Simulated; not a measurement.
**The (100) face of fcc Ir (8-atom slab): surface electronic structure**

Aim: the bands that angle-resolved photoemission would see on the (100) face of fcc Ir (8-atom slab), and the vacuum level. Spin–orbit coupling is left out of the bands unless a step names it.

Program: an electronic-structure code. Level of theory: DFT, PBEsol, plane-wave PAW, default files, scalar-relativistic. Results are calculated unless marked as measured.

## Step 1: Starting point

The cell holds 8 atoms: 8 Ir. Its edges and angles: a = 2.709 Å, b = 3.831 Å, c = 26.409 Å, α = 90.0°, β = 90.0°, γ = 135.0°. It derives from Ir. How the cell was made: stoichiometric; both faces alike. Regions: L1, 1 atom (1 Ir); L2, 1 atom (1 Ir); L3, 1 atom (1 Ir); mid, 2 atoms (2 Ir); rest, 3 atoms (3 Ir). Vacuum lies along c.

## Step 2: Relaxing the atoms

Levels and vacuum steps follow bond lengths, so the atoms are relaxed first. 2 atoms are held to stand for the bulk.

The input, input.yaml:

```yaml
crystal:
  lattice:
    - [2.7090675001, 0.0, 0.0]
    - [-2.7090675001, 2.7090675001, 0.0]
    - [0.0, 0.0, 26.4092]
  atoms:
    - { symbol: Ir, position: [1.0, 1.0, 0.75387365] }
    - { symbol: Ir, position: [1.0, 0.5, 0.681338321] }
    - { symbol: Ir, position: [1.0, 1.0, 0.608802993] }
    - { symbol: Ir, position: [1.0, 0.5, 0.536267664] }
    - { symbol: Ir, position: [1.0, 1.0, 0.463732336] }
    - { symbol: Ir, position: [1.0, 0.5, 0.391197007] }
    - { symbol: Ir, position: [1.0, 1.0, 0.318661679] }
    - { symbol: Ir, position: [1.0, 0.5, 0.24612635] }
kpoints:
  mp_grid: { grid: [16, 16, 1] }
scf:
  occupations: { method: fermi_dirac, width: 0.05 }
  n_extra_bands: 8
hamiltonian:
  xc: pbesol
  pseudopotentials: { kind: paw }
output:
  forces: true
  write_potential: true
  volumetric_format: []
relax:
  f_tol: 0.03
  max_steps: 45
  constraints: [{ sites: [3, 4] }]
```

Run with:

```console
$ dft run input.yaml --threads 4 --pin off --max-ram 12288MiB --backend cpu --events-out ev --progress --plain --runs-dir out
```

Numbers of over 12 decimals in the logs are rounded to 6 here.

Output:

```text
scf.n_extra_bands = 8 over 68 filled bands (N_el = 136.0): the run solves 76 bands
Engine: dft, aarch64-unknown-linux-gnu
Pseudopotentials: kind: paw
Pseudopotential: Ir, paw, valence charge 17, recommended cutoff 420 eV (normal), Ir.paw
Functional definition: PBEsol
  exchange = pbesol_x
  correlation = pbesol_c
Crystal: 8 atoms, lattice volume = 193.818 Å³
Basis set: ecut = 420 eV, 3861 PW (Γ), exchange–correlation on 40×54×360 points (8 copies of the dense FFT grid, shifted against one another)
Bands: 76, of which v1, the nominal top of the filled ones, is band 68 counted from 1 (67 counted from 0)
Symmetry: 16 space group operations
Space group: P4/nmm (ITA 129), of the structure as read, at distance tolerance 5.8e-5 Å
k-points: 45 of 256
Non-local potential: Ir, projectors of the file, l = 0: 3, l = 1: 2, l = 2: 2, l = 3: 1
PAW form: soft (Blöchl's): semilocal exchange-correlation on the pseudo side does not see the compensation charge
PAW frozen core: Ir, regenerated for the run's functional, and the local potential with it (the file was generated under x = pbe(κ = 0.804, μ = 0.219515), c = pbe(β = 0.066725))
PAW one-centre angular grid: Ir, 590 points (default); XC on 64 Gauss nodes
Initial density: superposition of atomic densities (neutral atoms: chi_scale 0, normalization atom), corrected by the library's trained network
Initial wavefunctions: pseudopotential atomic-orbital guess
Functional: x = pbesol(κ = 0.804, μ = 0.123457), c = pbesol(β = 0.046)
SCF iter   1: F=—  HF=-94389.285160 eV  |F-HF|=—  |Δ(HF+E_count)|=         —  Δρ=1.64e-2  dr2=1.30e1  ethr=1.77e-3  ⟨swp⟩=6.9  Hψ=13704  notcnv=0
preconditioner: auto → LDOS  [metal: Δε(μ)=0.006 eV  Ē_g=4.999 eV  σ=0.050 eV  W_gap=0.03  n_scr=56 (ndim 8)  ℏωp=22.6 eV  f_vac=0.372  D(μ)=10.13/eV (n_scr^D=92)  β→1.0]
SCF iter   2: F=—  HF=-94389.140653 eV  |F-HF|=—  |Δ(HF+E_count)|=   1.45e-1  Δρ=5.23e-3  dr2=2.23e-1  ethr=1.77e-3  ⟨swp⟩=1.9  Hψ=4251  notcnv=0  defer=2
SCF iter   3: F=—  HF=-94389.135513 eV  |F-HF|=—  |Δ(HF+E_count)|=   5.14e-3  Δρ=2.95e-3  dr2=3.85e-2  ethr=1.64e-4  ⟨swp⟩=3.0  Hψ=6251  notcnv=0  defer=7
SCF iter   4: F=—  HF=-94389.128974 eV  |F-HF|=—  |Δ(HF+E_count)|=   6.54e-3  Δρ=5.61e-4  dr2=9.67e-4  ethr=2.83e-5  ⟨swp⟩=2.4  Hψ=5534  notcnv=0  defer=7
SCF iter   5: F=—  HF=-94389.128563 eV  |F-HF|=—  |Δ(HF+E_count)|=   4.11e-4  Δρ=1.86e-4  dr2=3.02e-4  ethr=7.11e-7  ⟨swp⟩=3.0  Hψ=6732  notcnv=0  defer=7
SCF iter   6: F=—  HF=-94389.128553 eV  |F-HF|=—  |Δ(HF+E_count)|=   1.04e-5  Δρ=6.58e-5  dr2=3.58e-5  ethr=2.22e-7  ⟨swp⟩=2.0  Hψ=4824  notcnv=0  defer=7
SCF iter   7: F=-94389.128550 eV  HF=-94389.128550 eV  |F-HF|=6.48e-7  |Δ(HF+E_count)|=   2.34e-6  Δρ=2.22e-5  dr2=2.09e-6  ethr=1.65e-8  ⟨swp⟩=13.8  Hψ=34956  notcnv=0
SCF 1 converged in 7 iterations: F = -94389.128550 eV  dr2 = 2.09e-6
  Residual-converged pass: ⟨swp⟩=1.0  Hψ=3600  notcnv=0  max |occ|·‖R‖ = 7.1e-9 eV (tolerance 1.0e-8 eV)  dr2=2.09e-6  dr2_onsite=2.00e-8  max |Δocc| = 6.9e-10
  greatest PAW one-centre occupation: 1.000 electrons in one spin orbital (limit 2), on the Ir atom at site 5 (counted from 0), in its partial waves of l = 0
relax step   1: F+E_penalty+E_count = -94389.12854984 eV  Δ(F+E_penalty+E_count) = +0.000e0 eV  max|allowed force component| = 1.086e0 eV/Å  Δτ_max = 0.0000 Å  (7 SCF iters, dr2 threshold 2.25e-5 eV, accepted)
Initial density: handed on by an earlier stage of this run
Initial wavefunctions: those handed on with the density
iter 1 solved again at ethr=2.18e-3 eV; its pass at ethr=3.10e-3 eV (dr2=2.96e0 eV) is discarded
SCF iter   1: F=—  HF=-94389.120841 eV  |F-HF|=—  |Δ(HF+E_count)|=         —  Δρ=1.44e-2  dr2=2.74e0  ethr=2.18e-3  ⟨swp⟩=1.3  Hψ=12738  notcnv=0  defer=4
preconditioner: auto → LDOS  [metal: Δε(μ)=0.004 eV  Ē_g=5.238 eV  σ=0.050 eV  W_gap=0.02  n_scr=56 (ndim 8)  ℏωp=22.6 eV  f_vac=0.385  D(μ)=8.31/eV (n_scr^D=74)  β→1.0]
SCF iter   2: F=—  HF=-94389.080936 eV  |F-HF|=—  |Δ(HF+E_count)|=   3.99e-2  Δρ=7.27e-3  dr2=1.97e-1  ethr=2.02e-3  ⟨swp⟩=2.1  Hψ=5171  notcnv=0  defer=4
SCF iter   3: F=—  HF=-94389.040882 eV  |F-HF|=—  |Δ(HF+E_count)|=   4.01e-2  Δρ=2.28e-3  dr2=2.55e-2  ethr=1.45e-4  ⟨swp⟩=3.0  Hψ=7276  notcnv=0  defer=7
SCF iter   4: F=—  HF=-94389.034104 eV  |F-HF|=—  |Δ(HF+E_count)|=   6.78e-3  Δρ=3.77e-4  dr2=4.70e-4  ethr=1.87e-5  ⟨swp⟩=2.2  Hψ=5835  notcnv=0  defer=7
SCF iter   5: F=—  HF=-94389.034180 eV  |F-HF|=—  |Δ(HF+E_count)|=   7.53e-5  Δρ=1.40e-4  dr2=5.33e-5  ethr=5.42e-8  ⟨swp⟩=13.3  Hψ=39610  notcnv=0
SCF iter   6: F=-94389.034203 eV  HF=-94389.034208 eV  |F-HF|=4.86e-6  |Δ(HF+E_count)|=   2.82e-5  Δρ=5.68e-5  dr2=1.35e-5  ethr=3.92e-8  ⟨swp⟩=14.0  Hψ=37675  notcnv=0
SCF 2 converged in 6 iterations: F = -94389.034203 eV  dr2 = 1.35e-5
  greatest PAW one-centre occupation: 1.000 electrons in one spin orbital (limit 2), on the Ir atom at site 6 (counted from 0), in its partial waves of l = 0
relax step   2: F+E_penalty+E_count = -94389.03420312 eV  Δ(F+E_penalty+E_count) = +9.435e-2 eV  max|allowed force component| = 1.853e0 eV/Å  Δτ_max = 0.1936 Å  (6 SCF iters, dr2 threshold 7.37e-5 eV, rejected (line search))
iter 1 solved again at ethr=5.48e-4 eV; its pass at ethr=3.10e-3 eV (dr2=7.45e-1 eV) is discarded
SCF iter   1: F=—  HF=-94389.271731 eV  |F-HF|=—  |Δ(HF+E_count)|=         —  Δρ=7.83e-3  dr2=8.66e-1  ethr=5.48e-4  ⟨swp⟩=1.9  Hψ=11824  notcnv=0  defer=7
eigensolver tolerance schedule calibrated: the retry pair's looser diagonalisation under-reported the residual by θ = 0.14 (0.19/decade); ethr = c·dr2/N_el runs at the constant in force after the calibration composes with the one it found (an armed cap, an earlier calibration), c = 2.9e-2
preconditioner: auto → LDOS  [metal: Δε(μ)=0.002 eV  Ē_g=5.092 eV  σ=0.050 eV  W_gap=0.01  n_scr=56 (ndim 8)  ℏωp=22.6 eV  f_vac=0.377  D(μ)=9.61/eV (n_scr^D=84)  β→1.0]
SCF iter   2: F=—  HF=-94389.254516 eV  |F-HF|=—  |Δ(HF+E_count)|=   1.72e-2  Δρ=2.80e-3  dr2=2.28e-2  ethr=1.85e-4  ⟨swp⟩=2.4  Hψ=5369  notcnv=0  defer=7
SCF iter   3: F=—  HF=-94389.254123 eV  |F-HF|=—  |Δ(HF+E_count)|=   3.93e-4  Δρ=2.14e-3  dr2=2.00e-2  ethr=4.88e-6  ⟨swp⟩=3.1  Hψ=8272  notcnv=0  defer=7
SCF iter   4: F=—  HF=-94389.248237 eV  |F-HF|=—  |Δ(HF+E_count)|=   5.89e-3  Δρ=2.47e-4  dr2=3.70e-4  ethr=4.26e-6  ⟨swp⟩=2.2  Hψ=6297  notcnv=0  defer=7
SCF iter   5: F=—  HF=-94389.248225 eV  |F-HF|=—  |Δ(HF+E_count)|=   1.19e-5  Δρ=7.50e-5  dr2=2.04e-5  ethr=7.90e-8  ⟨swp⟩=3.0  Hψ=6741  notcnv=0  defer=7
SCF iter   6: F=—  HF=-94389.247917 eV  |F-HF|=—  |Δ(HF+E_count)|=   3.08e-4  Δρ=2.20e-5  dr2=2.14e-6  ethr=4.36e-9  ⟨swp⟩=3.4  Hψ=7302  notcnv=0  defer=7
SCF iter   7: F=—  HF=-94389.247918 eV  |F-HF|=—  |Δ(HF+E_count)|=   7.42e-7  Δρ=8.20e-6  dr2=3.41e-7  ethr=4.57e-10  ⟨swp⟩=3.2  Hψ=7017  notcnv=0  defer=7
SCF iter   8: F=-94389.247918 eV  HF=-94389.247918 eV  |F-HF|=4.23e-8  |Δ(HF+E_count)|=   5.60e-9  Δρ=3.10e-6  dr2=3.61e-8  ethr=2.14e-11  ⟨swp⟩=11.9  Hψ=29175  notcnv=0
SCF 3 converged in 8 iterations: F = -94389.247918 eV  dr2 = 3.61e-8
relax step   3: F+E_penalty+E_count = -94389.24791801 eV  Δ(F+E_penalty+E_count) = -1.194e-1 eV  max|allowed force component| = 2.170e-1 eV/Å  Δτ_max = 0.0942 Å  (8 SCF iters, accepted)
SCF iter   1: F=—  HF=-94389.252263 eV  |F-HF|=—  |Δ(HF+E_count)|=         —  Δρ=1.07e-3  dr2=7.88e-3  ethr=1.09e-4  ⟨swp⟩=2.2  Hψ=6096  notcnv=0  defer=7
preconditioner: auto → LDOS  [metal: Δε(μ)=0.017 eV  Ē_g=5.089 eV  σ=0.050 eV  W_gap=0.09  n_scr=56 (ndim 8)  ℏωp=22.6 eV  f_vac=0.377  D(μ)=9.49/eV (n_scr^D=84)  β→1.0]
SCF iter   2: F=—  HF=-94389.252069 eV  |F-HF|=—  |Δ(HF+E_count)|=   1.94e-4  Δρ=4.35e-4  dr2=7.18e-4  ethr=5.80e-6  ⟨swp⟩=2.0  Hψ=5538  notcnv=0  defer=7
SCF iter   3: F=—  HF=-94389.251645 eV  |F-HF|=—  |Δ(HF+E_count)|=   4.24e-4  Δρ=2.11e-4  dr2=2.08e-4  ethr=5.28e-7  ⟨swp⟩=3.1  Hψ=7201  notcnv=0  defer=7
SCF iter   4: F=—  HF=-94389.251590 eV  |F-HF|=—  |Δ(HF+E_count)|=   5.53e-5  Δρ=4.45e-5  dr2=5.10e-6  ethr=1.53e-7  ⟨swp⟩=2.0  Hψ=5027  notcnv=0  defer=7
SCF iter   5: F=-94389.251589 eV  HF=-94389.251589 eV  |F-HF|=8.53e-8  |Δ(HF+E_count)|=   5.58e-7  Δρ=1.07e-5  dr2=4.99e-7  ethr=2.16e-9  ⟨swp⟩=13.0  Hψ=32864  notcnv=0
SCF 4 converged in 5 iterations: F = -94389.251589 eV  dr2 = 4.99e-7
relax step   4: F+E_penalty+E_count = -94389.25158920 eV  Δ(F+E_penalty+E_count) = -3.671e-3 eV  max|allowed force component| = 1.575e-2 eV/Å  Δτ_max = 0.0104 Å  (5 SCF iters, dr2 threshold 2.94e-6 eV, accepted)
iter 1 solved again at ethr=3.71e-10 eV; its pass at ethr=3.10e-3 eV (dr2=5.04e-7 eV) is discarded
SCF iter   1: F=—  HF=-94389.251570 eV  |F-HF|=—  |Δ(HF+E_count)|=         —  Δρ=1.07e-5  dr2=5.04e-7  ethr=3.71e-10  ⟨swp⟩=1.0  Hψ=8551  notcnv=0  defer=7
preconditioner: auto → LDOS  [metal: Δε(μ)=0.018 eV  Ē_g=5.090 eV  σ=0.050 eV  W_gap=0.09  n_scr=56 (ndim 8)  ℏωp=22.6 eV  f_vac=0.377  D(μ)=9.45/eV (n_scr^D=84)  β→1.0]
SCF iter   2: F=—  HF=-94389.251590 eV  |F-HF|=—  |Δ(HF+E_count)|=   1.99e-5  Δρ=6.35e-6  dr2=2.11e-7  ethr=3.70e-10  ⟨swp⟩=2.2  Hψ=5128  notcnv=0  defer=7
SCF iter   3: F=-94389.251590 eV  HF=-94389.251590 eV  |F-HF|=4.52e-8  |Δ(HF+E_count)|=   2.96e-8  Δρ=3.21e-6  dr2=6.21e-8  ethr=7.35e-11  ⟨swp⟩=12.0  Hψ=29127  notcnv=0
SCF 5 converged in 3 iterations: F = -94389.251590 eV  dr2 = 6.21e-8
relax step   5: F+E_penalty+E_count = -94389.25158953 eV  Δ(F+E_penalty+E_count) = -3.292e-7 eV  max|allowed force component| = 1.580e-2 eV/Å  Δτ_max = 0.0000 Å  (3 SCF iters, accepted)
NSCF: frozen V_eff on 45 k-points
the band table was solved once a step of the walk had ended and its energy, with any forces and stress, was formed, with the checks that follow a solve (14715 applications of the Hamiltonian). They found nothing against the state; the energy, forces and stress were not computed again (output.eigenvalues in the input reference)
WARN: The output density's exchange-correlation potential varies sharply where the density is thin. Do not read a vacuum level from v_tot or v_xc, or from such a field of the output density. On a cell that repeats whose density bears no net charge and no dipole along the vacuum's axis use v_es (v_loc + v_h of the components); under efield.dipole_correction with no amplitude use v_es + v_field, which holds any externa [...]
SCF converged after 3 iterations
Free energy (F): -94389.251590 eV
Harris-Foulkes:  -94389.251590 eV  (|F-HF|=4.52e-8)
Internal energy: -94389.175112 eV  (E = F + TS)
E sigma→0 (E₀):  -94389.213351 eV
Entropy (-TS):   -0.076477 eV (-9.560 meV/atom)
Fermi energy:    12.594395 eV
--- Per-component energies (eV) ---
  E_band       = -2436.193367
  E_kinetic    = 4982.606155
  E_local      = -190542.848058  (includes V_loc(G=0)·N_el)
  E_nonlocal   = 608.810966
  E_hartree    = 93392.578664
  E_xc         = -2128.678471
  E_vxc        = -2393.111928  (∫ρ·V_xc dr)
  E_paw        = -72710.243299  (= ΣΔE_a)
  E_vpaw       = -1876.759116  (= ΣTr[D̂ρ^β])
  E_aug_tail   = 0.000432  (compensation charges beyond the density's cutoff)
  E_ewald      = 72006.476221
  E_core_change = 2.122278  (= ΣΔE_core)
  E_smearing   = -0.076477  (= −TS)
  E_closure    = 0.000000  (closes the sum)
  Σ components = -94389.251590   (vs F -94389.251590, Δ=0.00e0)
--- Forces (eV/Å), atoms counted from 1 ---
  atom   1  Ir     0.00000000     0.00000000    -0.00096304
  atom   2  Ir     0.00000000     0.00000000     0.01579949
  atom   3  Ir     0.00000000     0.00000000    -0.00339106
  atom   4  Ir     0.00000000     0.00000000    -0.10498635
  atom   5  Ir     0.00000000     0.00000000     0.10498635
  atom   6  Ir     0.00000000     0.00000000     0.00339106
  atom   7  Ir     0.00000000     0.00000000    -0.01579949
  atom   8  Ir     0.00000000     0.00000000     0.00096304
  max |Σ_I F_I| component: 3.47e-18 eV/Å
--- Band table (eV; the first three rows and the last of 45) ---
  k-point 0: bands = [... 64 lower, 11.5645, 11.5809, 11.8477, 12.2028, 12.3051, 12.6200, 12.6200, 12.8210, ... 4 higher]
  k-point 1: bands = [... 64 lower, 11.5649, 11.6208, 11.8128, 11.9190, 12.3259, 12.4077, 12.7665, 12.8737, ... 4 higher]
  k-point 2: bands = [... 64 lower, 11.4456, 11.5273, 11.5518, 11.7050, 12.1064, 12.1702, 12.3059, 12.8076, ... 4 higher]
  k-point 44: bands = [... 64 lower, 13.9823, 13.9823, 14.1157, 14.1157, 14.1725, 14.1725, 14.7561, 14.7561, ... 4 higher]
--- Relaxed structure (5 steps of the walk, 4 accepted, 0 SCFs on fresh bases) ---
  F+E_penalty+E_count = -94389.25158953 eV   max|allowed force component| = 1.580e-2 eV/Å
  atoms:
    - { symbol: Ir, position: [1.0, 1.0, 0.750545] }
    - { symbol: Ir, position: [1.0, 0.5, 0.682033] }
    - { symbol: Ir, position: [1.0, 1.0, 0.608809] }
    - { symbol: Ir, position: [1.0, 0.5, 0.536267664] }
    - { symbol: Ir, position: [1.0, 1.0, 0.463732336] }
    - { symbol: Ir, position: [1.0, 0.5, 0.391191] }
    - { symbol: Ir, position: [1.0, 1.0, 0.317967] }
    - { symbol: Ir, position: [1.0, 0.5, 0.249455] }
```

Elapsed: 48 s, on 4 threads of Arm Neoverse V1, shared host; peak memory 0.92 GiB; 3.2 min of CPU time.

Step by step:

```csv
step,energy less that of the first step (eV),largest force component (eV/Å)
1,0.0000,1.0859
2,0.0943,1.8532
3,-0.1194,0.2170
4,-0.1230,0.0158
5,-0.1230,0.0158
```

Relaxation step 2 was tried and not accepted.

The run keeps the 16 symmetry operations that it works with, so distortions that break them were not tested.

The atoms that moved most (Å):

```csv
atom,dx,dy,dz,length
Ir1,0.000,0.000,-0.088,0.088
Ir8,0.000,0.000,0.088,0.088
Ir2,0.000,0.000,0.018,0.018
Ir7,0.000,0.000,-0.018,0.018
```

The relaxed structure:

```cif
data_structure
_symmetry_space_group_name_H-M 'P 1'
_symmetry_Int_Tables_number 1
_cell_length_a 2.7091
_cell_length_b 3.8312
_cell_length_c 26.4092
_cell_angle_alpha 90.000
_cell_angle_beta 90.000
_cell_angle_gamma 135.000
_cell_volume 193.82
loop_
_atom_site_label
_atom_site_type_symbol
_atom_site_fract_x
_atom_site_fract_y
_atom_site_fract_z
_atom_site_occupancy
Ir1 Ir 0.00000 0.00000 0.75054 1
Ir2 Ir 0.00000 0.50000 0.68203 1
Ir3 Ir 0.00000 0.00000 0.60881 1
Ir4 Ir 0.00000 0.50000 0.53627 1
Ir5 Ir 0.00000 0.00000 0.46373 1
Ir6 Ir 0.00000 0.50000 0.39119 1
Ir7 Ir 0.00000 0.00000 0.31797 1
Ir8 Ir 0.00000 0.50000 0.24946 1
```

Numbers from this step:

```
free energy               : -94389.2516 eV
energy at zero smearing   : -94389.2134 eV
smearing term TS          : 0.07648 eV
Fermi energy              : 12.59 eV
symmetry operations       : 16
work function, upper face : 5.668 eV
work function, lower face : 5.668 eV
```

The relaxation ends 15 meV an atom lower, with a largest force component of 0.016 eV/Å on the free atoms.

(Continued in part 2 of 3.)

[Logs are printed without paths, hosts, clocks, repeated set-up lines and the standing remarks that a program may print on its own settings, such as how far it seeks lower states.]

[Hosts, paths, dates, database ids (printed as entryN), source tags and the programs' standing remarks are cut or masked in the printed files.]

[Maps of the electrostatic potential energy from the program leave out the sawtooth potential of an applied field or a dipole correction, so their vacuum need not be flat; work functions include it.]
